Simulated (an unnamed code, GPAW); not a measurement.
# BaCa2As2 (model structure): optical spectrum from first principles, part 2 of 3

Wanted: where BaCa2As2 (model structure) starts to absorb, how strongly, and its refractive index. The structure is a model built here, which may or may not match a known phase. It was built so: All Mg replaced by Ca and P replaced by As in the P-3m1 structure of BaMg2P2. The cell is first relaxed with the unnamed code.

GPAW 26.7.0; DFT, LDA, plane-wave PAW (GPAW data sets), scalar-relativistic, RPA, optical limit.

So far: Set-up; Relaxation.

### 3. Ground state

First the ground state: is it a metal or has it a gap?

This step: DFT, LDA, plane-wave PAW (GPAW data sets), scalar-relativistic, ground state (GPAW 26.7.0).

Contents of gs.py:

```python
from ase import Atoms
from ase.dft.bandgap import bandgap
from gpaw import GPAW, PW, FermiDirac

atoms = Atoms(['Ba', 'As', 'As', 'Ca', 'Ca'],
              cell=[[4.778572809680, -0.000000000029, 0.000000000000],
                    [-2.389286404815, 4.138365447031, 0.000000000000],
                    [0.000000000000, 0.000000000000, 7.760976982100]],
              scaled_positions=[[0.000000000000, 1.000000000000, 0.000000000000],
                                [0.333333333333, 0.666666666667, 0.253780786400],
                                [0.666666666667, 0.333333333333, 0.746219213600],
                                [0.333333333333, 0.666666666667, 0.638088741100],
                                [0.666666666667, 0.333333333333, 0.361911258900]],
              pbc=[True, True, True])
atoms.calc = GPAW(mode=PW(450), xc='LDA', kpts={'size': (6, 6, 3), 'gamma': True},
                  occupations=FermiDirac(0.05), maxiter=150, txt='gs.txt')
print('energy (eV)', atoms.get_potential_energy())
print('Fermi level (eV)', atoms.calc.get_fermi_level())
print('valence electrons', atoms.calc.get_number_of_electrons())
print('gap (eV)', bandgap(atoms.calc, output=None)[0])
print('direct gap (eV)', bandgap(atoms.calc, direct=True, output=None)[0])
atoms.calc.write('gs.gpw')
```

Started as:

```
$ OMP_NUM_THREADS=1 python gs.py
```

Numbers of over 12 decimals in the logs are rounded to 6 here.

The program printed:

```text
__  _  _
 | _ |_)|_||  |
 |__||  | ||/\| - 26.7.0

Versions:
  Python: 3.12.14
  ASE:    3.29.0
  Numpy:  2.5.5
  Scipy:  1.18.1
  Libxc:  7.0.0

Input parameters:
  mode=PW(ecut=450.000000),
  kpts=MonkhorstPack(size=(6, 6, 3), gamma=True),
  maxiter=150,
  occupations=Occupations(name='fermi-dirac', width=0.05, fixmagmom=False),
  xc=XC(name='LDA')

Diagonalizing LCAO Hamiltonian
Converting LCAO to pw mode

              Ca   As

              As   Ca

         Ba

Atoms  # Å, Bohr magnetons
|   | symbol |         x |        y |        z |    initial magnetic moments |
| 0 |     Ba | -2.389286 | 4.138365 | 0.000000 | ( 0.0000,  0.0000,  0.0000) |
| 1 |     As |  0.000000 | 2.758910 | 1.969587 | ( 0.0000,  0.0000,  0.0000) |
| 2 |     As |  2.389286 | 1.379455 | 5.791390 | ( 0.0000,  0.0000,  0.0000) |
| 3 |     Ca |  0.000000 | 2.758910 | 4.952192 | ( 0.0000,  0.0000,  0.0000) |
| 4 |     Ca |  2.389286 | 1.379455 | 2.808785 | ( 0.0000,  0.0000,  0.0000) |

Unit cell  # Å
| periodic |         x |         y |        z |  lengths |     angles |
|      yes |  4.778573 | -0.000000 | 0.000000 | 4.778573 |  90.000000 |
|      yes | -2.389286 |  4.138365 | 0.000000 | 4.778573 |  90.000000 |
|      yes |  0.000000 |  0.000000 | 7.760977 | 7.760977 | 120.000000 |

Number of symmetries: 12
Symmetry operations  # r_c * U_cc + t_c -> r_c
|    | kind |            matrix            |
|  0 |  σ   |  1, 1, 0,  0,-1, 0,  0, 0, 1 |
|  1 |  S6  |  1, 1, 0, -1, 0, 0,  0, 0,-1 |
|  2 |  E   |  1, 0, 0,  0, 1, 0,  0, 0, 1 |
|  3 |  C2  |  1, 0, 0, -1,-1, 0,  0, 0,-1 |
|  4 |  C2  |  0, 1, 0,  1, 0, 0,  0, 0,-1 |
|  5 |  C3  |  0, 1, 0, -1,-1, 0,  0, 0, 1 |
|  6 |  S6  |  0,-1, 0,  1, 1, 0,  0, 0,-1 |
|  7 |  σ   |  0,-1, 0, -1, 0, 0,  0, 0, 1 |
|  8 |  σ   | -1, 0, 0,  1, 1, 0,  0, 0, 1 |
|  9 |  i   | -1, 0, 0,  0,-1, 0,  0, 0,-1 |
| 10 |  C3  | -1,-1, 0,  1, 0, 0,  0, 0, 1 |
| 11 |  C2  | -1,-1, 0,  0, 1, 0,  0, 0,-1 |

BZ-sampling:
  Number of BZ points: 108
  Number of IBZ points: 17

  Monkhorst-Pack size: [6, 6, 3]
  Monkhorst-Pack shift: [0.083333, 0.083333, 0.0]

K-points  # in reciprocal-cell coordinates
|     |                                coordinates |     weight |
|   0 | (  0.00000000,   0.00000000,   0.00000000) | 0.00925926 |
|   1 | (  0.00000000,   0.00000000,   0.33333333) | 0.01851852 |
|   2 | (  0.16666667,   0.00000000,  -0.33333333) | 0.05555556 |
|   3 | (  0.16666667,   0.00000000,   0.00000000) | 0.05555556 |
|   4 | (  0.16666667,   0.00000000,   0.33333333) | 0.05555556 |
|   5 | (  0.33333333,  -0.16666667,   0.00000000) | 0.05555556 |
|   6 | (  0.33333333,  -0.16666667,   0.33333333) | 0.11111111 |
|   7 | (  0.33333333,   0.00000000,  -0.33333333) | 0.05555556 |
|   8 | (  0.33333333,   0.00000000,   0.00000000) | 0.05555556 |
|   9 | (  0.33333333,   0.00000000,   0.33333333) | 0.05555556 |
| ... |                                            |            |
|  16 | (  0.50000000,   0.50000000,   0.33333333) | 0.05555556 |

Plane wave coefficients: 3357
Cutoff: 450.000000 eV

Spin-components: 1 (collinear spins)
Bands:           23
Projectors:      26
Spin-degeneracy: 2
Datatype:        complex128

Parallelization:
  kpt:    1
  domain: 1
  band:   1

Density:
  Valence electrons: 40.0
  Components: 1
  Grid points: [24 24 40]
  Charge: 0.0  # |e|

Potential:
  Grid points: [24 24 40]

species:
  Ba:
    name:    Barium
    id:
    Z:       56.0
    valence: 10
    core:    46
    charge:  0.0  # [|e|]
    compensation charges:
      type: gauss
      rc: 0.37  # [Å]
      lmax: 2
    cutoffs:
      filter: 2.06  # [Å]
      core: 2.33  # [Å]
    projectors
    | kind |    occ | energy [eV] | rcut [Å] |
    |   5s |  2.000 |     -33.774 |    1.164 |
    |   6s |  2.000 |      -3.346 |    1.164 |
    |   5p |  6.000 |     -18.813 |    1.164 |
    |    p |        |       0.000 |    1.164 |
    |    d |        |       0.000 |    1.164 |
    |    d |        |      27.211 |    1.164 |

    Using partial waves for Ba as LCAO basis

  As:
    name:    Arsenic
    id:
    Z:       33.0
    valence: 5
    core:    28
    charge:  0.0  # [|e|]
    compensation charges:
      type: gauss
      rc: 0.33  # [Å]
      lmax: 2
    cutoffs:
      filter: 1.87  # [Å]
      core: 2.96  # [Å]
    projectors
    | kind |    occ | energy [eV] | rcut [Å] |
    |   4s |  2.000 |     -14.691 |    1.058 |
    |   4p |  3.000 |      -5.342 |    1.058 |
    |    s |        |      12.520 |    1.058 |
    |    p |        |      21.869 |    1.058 |
    |    d |        |       0.000 |    1.058 |

    Using partial waves for As as LCAO basis

  Ca:
    name:    Calcium
    id:
    Z:       20.0
    valence: 10
    core:    10
    charge:  0.0  # [|e|]
    compensation charges:
      type: gauss
      rc: 0.37  # [Å]
      lmax: 2
    cutoffs:
      filter: 2.10  # [Å]
      core: 1.17  # [Å]
    projectors
    | kind |    occ | energy [eV] | rcut [Å] |
    |   3s |  2.000 |     -46.826 |    1.175 |
    |   4s |  2.000 |      -3.864 |    1.175 |
    |   3p |  6.000 |     -27.986 |    1.154 |
    |    p |        |      -0.774 |    1.154 |
    |    d |        |       0.000 |    0.937 |

    Using partial waves for Ca as LCAO basis

Reference energy: -380880.414909  # eV

eigensolver:
  PPCG
  Converge bands: occupied
  niter=2

density mixing:
  MSR1-Mixer
  Pratt-step length: 0.05
  Maximum mixing coefficient: 0.75
  Old densities: 10
  SVD Regularization: 0.005
  Good broyden scale: 1.0
  Trust region scale: 1.0
  Backstep threshold: 4.0
  History deletion threshold: 6.0
  Fourier metric: weight=20.0, sigma=0.015

occupation numbers:
  Fermi-Dirac:
    width: 0.0500  # eV

poisson solver:
  ecut: 3600.000000  # eV

xc functional:
  name: None

convergence criteria:
- Maximum [total energy] change in last 3 cyles: 0.0005 eV / valence electron
- Maximum integral of absolute [dens]ity change: 0.0001 electrons / valence electron
- Maximum integral of absolute [eigenst]ate change: 4e-08 eV^2 / valence electron
maximum number of iterations: 150

SCF iterations
|iter     |      energy | eigst |  dens |
|iter:   1||  -24.452715 | +0.13 |       |
|iter:   2||  -24.443863 | -1.20 | -1.05 |
|iter:   3||  -23.900211 | -1.11 | -1.08 |
|iter:   4||  -23.713049 | -1.77 | -1.43 |
|iter:   5||  -23.692186 | -2.40 | -1.71 |
|iter:   6||  -23.675550 | -3.03 | -1.92 |
|iter:   7||  -23.675692c| -4.18 | -2.58 |
|iter:   8||  -23.675689c| -5.38 | -3.22 |
|iter:   9||  -23.675690c| -6.61 | -3.87 |
|iter:  10||  -23.675690c| -7.41c| -4.24c|

Converged in 10 steps
Energy contributions relative to reference atoms: (reference = -380880.414909)

Energy contributions:
  Kinetic:          34.008484
  Coulomb:         -24.322596
  Zero:             -1.319823
  External:          0.000000
  Xc:              -32.041756
  Entropy:          -0.000000
  Spinorbit:         0.000000
  ----------------------------
  Free energy:     -23.675691
  Extrapolated:    -23.675690

dipole moment: (-14.422126, -24.979856, -46.846536)  # |e|*Ang

Fermi level: 4.983
Eigenvalues  # (at kpt = [0.000, 0.000, 0.000])
| band index |      eig [eV] | occ [0-2] |
|          0 |       -35.202 |     2.000 |
|        ... |               |           |
|         12 |        -4.704 |     2.000 |
|         13 |        -4.039 |     2.000 |
|         14 |         2.371 |     2.000 |
|         15 |         3.688 |     2.000 |
|         16 |         3.688 |     2.000 |
|         17 |         4.043 |     2.000 |
|         18 |         4.043 |     2.000 |
|         19 |         4.321 |     2.000 |
|         20 |         6.345 |     0.000 |
|         21 |         7.449 |     0.000 |
|         22 |         8.055 |     0.000 |

Gap: 1.267 eV
Transition (v -> c):
  (s=0, k=0, n=19, [0.00, 0.00, 0.00]) -> (s=0, k=15, n=20, [0.50, 0.50, 0.00])
Direct/indirect transitions are different
Direct gap: 1.307 eV
Transition at: (s=0, k=15, n=19, [0.50, 0.50, 0.00])

--- standard output ---
energy (eV) -23.675690
Fermi level (eV) 4.982992
valence electrons 40.0
gap (eV) 1.266806
direct gap (eV) 1.307434
```

This step gave:

```
energy                 : -23.68 eV
Fermi energy           : 4.983 eV
gap on the k-mesh      : 1.267 eV
direct gap on the mesh : 1.307 eV
electrons              : 40
```

There is a gap, 1.27 eV on this mesh (points off the mesh can give less), so no carriers' term is needed.

### 4. Bands for the response

At the fixed density, many empty bands are solved on the mesh of the response, since the spectrum sums over them.

This step: DFT, LDA, plane-wave PAW (GPAW data sets), scalar-relativistic, bands at fixed density (GPAW 26.7.0).

Contents of nscf.py:

```python
from ase.dft.bandgap import bandgap
from gpaw import GPAW, FermiDirac

calc = GPAW('gs.gpw').fixed_density(kpts={'size': (6, 6, 4), 'gamma': True}, nbands=76, convergence={'bands': 70},
                                    occupations=FermiDirac(0.001), txt='nscf.txt')
print('gap (eV)', bandgap(calc, output=None)[0])
print('direct gap (eV)', bandgap(calc, direct=True, output=None)[0])
print('top band over the Fermi level (eV)', min(calc.get_eigenvalues(kpt=k)[69] for k in range(len(calc.get_ibz_k_points()))) - calc.get_fermi_level())
calc.write('full.gpw', mode='all')
```

Started as:

```
$ OMP_NUM_THREADS=1 python nscf.py
```

The program printed:

```text
Diagonalizing LCAO Hamiltonian
Converting LCAO to pw mode
convergence criteria:
- Maximum integral of absolute [eigenst]ate change: 4e-08 eV^2 / valence electron
maximum number of iterations: 150

SCF iterations
|iter     |      energy | eigst |  dens |
|iter:   1||             | +3.53 |       |
|iter:   2||             | +2.29 |       |
|iter:   3||             | +1.23 |       |
|iter:   4||             | +0.31 |       |
|iter:   5||             | -0.34 |       |
|iter:   6||             | -0.90 |       |
|iter:   7||             | -1.48 |       |
|iter:   8||             | -1.98 |       |
|iter:   9||             | -2.53 |       |
|iter:  10||             | -2.99 |       |
|iter:  11||             | -3.47 |       |
|iter:  12||             | -3.91 |       |
|iter:  13||             | -4.40 |       |
|iter:  14||             | -4.89 |       |
|iter:  15||             | -5.42 |       |
|iter:  16||             | -5.93 |       |
|iter:  17||             | -6.46 |       |
|iter:  18||             | -6.92 |       |
|iter:  19||             | -7.41c|       |
SCF steps: 19
  __  _  _
 | _ |_)|_||  |
 |__||  | ||/\| - 26.7.0

Versions:
  Python: 3.12.14
  ASE:    3.29.0
  Numpy:  2.5.5
  Scipy:  1.18.1
  Libxc:  7.0.0

Input parameters:
  mode=PW(ecut=450.000000),
  convergence={'bands': 70},
  gpts=array([24, 24, 40]),
  kpts=MonkhorstPack(size=(6, 6, 4), gamma=True),
  maxiter=150,
  nbands=76,
  occupations=Occupations(name='fermi-dirac', width=0.001, fixmagmom=False),
  parallel={},
  xc=XC(name='LDA')

--- standard output ---
gap (eV) 1.266806
direct gap (eV) 1.307433
top band over the Fermi level (eV) 19.793514
```

### 5. Dielectric function, RPA

Transitions between filled and empty bands, summed over the zone, give the optical response, so mesh, band count and broadening shape it.

The induced potential is part of this response.

This step: DFT, LDA, plane-wave PAW (GPAW data sets), scalar-relativistic, RPA, optical limit (GPAW 26.7.0).

Contents of df.py:

```python
from gpaw.response.df import DielectricFunction

df = DielectricFunction('full.gpw', frequencies={'type': 'nonlinear', 'domega0': 0.03, 'omega2': 8},
                        ecut=80,
                        eta=0.1,
                        nbands=70,
                        txt='df.txt')
for direction in ['x', 'z']:
    df.get_dielectric_function(xc='RPA', direction=direction, filename=f'df_{direction}.csv')
```

Started as:

```
$ OMP_NUM_THREADS=1 python df.py
```

The program printed:

```text
Using integrator: PointIntegrator
NonLinearFrequencyDescriptor(from 0.000 to 62.066 eV, 492 points)
Nonperiodic BCs:  [False False False]
Using integrator: PointIntegrator
NonLinearFrequencyDescriptor(from 0.000 to 62.066 eV, 492 points)
Nonperiodic BCs:  [False False False]

Calculating chi0 body with:
    Ground state adapter containing:
    Number of spins: 1
    Number of kpoints: 144
    Number of irreducible kpoints: 24
    Number of completely occupied states: 20
    Number of partially occupied states: 20

    Linear response parametrization:
    q_c: [0.0, 0.0, 0.0]
    Number of frequency points: 492
    Planewave cutoff: 80.0
    Number of bands: 70
    Number of planewaves: 251
    Broadening (eta): 0.1

Integrating chi0 body.

Symmetries of q_c:
    Direct symmetries (Uq -> q): 12
    Indirect symmetries (TUq -> q): 0
In total 12 allowed symmetries.

24 groups of equivalent kpoints. 83.333333% reduction.

Integral kind: spectral function

Calculating chi0 optical extensions with:
    Ground state adapter containing:
    Number of spins: 1
    Number of kpoints: 144
    Number of irreducible kpoints: 24
    Number of completely occupied states: 20
    Number of partially occupied states: 20

    Linear response parametrization:
    Number of frequency points: 492
    Planewave cutoff: 80.0
    Number of bands: 70
    Number of planewaves: 251
    Broadening (eta): 0.1
Integrating chi0 head and wings.

Symmetries of q_c:
    Direct symmetries (Uq -> q): 12
    Indirect symmetries (TUq -> q): 0
In total 12 allowed symmetries.

24 groups of equivalent kpoints. 83.333333% reduction.

Integral kind: spectral function wings
```

This step gave:

| Property | Result |
| --- | --- |
| electronic dielectric constant ε∞, mean over x, y and z (by symmetry where fewer were run) | 7.224 |
| centre of weight of the strongest loss peak in the window | 12.61 eV |

Some rows of df_x.csv (energy; Re and Im without local fields; Re and Im with them):

```text
0.000000, 8.930725, -0.000000, 7.213182, -0.000000
0.555532, 9.267927, 0.135411, 7.458341, 0.098614
1.143969, 11.137261, 0.951716, 8.832591, 0.714200
1.768324, 8.941301, 4.116767, 6.905820, 3.053158
2.431988, 8.590992, 7.817134, 7.346751, 4.997196
3.138794, 7.156171, 8.063305, 6.437742, 5.514493
3.893091, 5.310460, 9.623673, 5.499088, 6.828224
4.699832, 1.778566, 8.355329, 3.016016, 6.526743
5.564682, -0.177398, 8.654870, 2.289195, 7.497959
6.494155, -2.296950, 3.954373, -1.796589, 4.417060
7.495775, -2.119582, 1.627396, -2.339789, 2.059273
8.578281, -0.433420, 1.154574, -0.646988, 1.114024
9.751884, -0.161260, 1.536220, -0.011609, 1.320812
11.028587, -0.074235, 0.790952, -0.062345, 0.810779
12.422601, 0.357327, 0.597834, 0.356134, 0.572467
13.950874, 0.825332, 0.935100, 0.647307, 0.639678
15.633783, 0.692995, 0.549433, 0.512706, 0.647280
17.496047, 0.699147, 1.239189, 0.652298, 0.510923
19.567954, 0.356924, 0.348562, 0.655186, 0.597327
```

[end of part 2 of 3]

[Machine, clock and banner lines and Python warnings are left out of the logs.]

[Logs are printed without paths, hosts, clocks, repeated set-up lines and the standing remarks that a program may print on its own settings, such as how far it seeks lower states.]

[Hosts, paths, dates, database ids (printed as entryN), source tags and the programs' standing remarks are cut or masked in the printed files.]
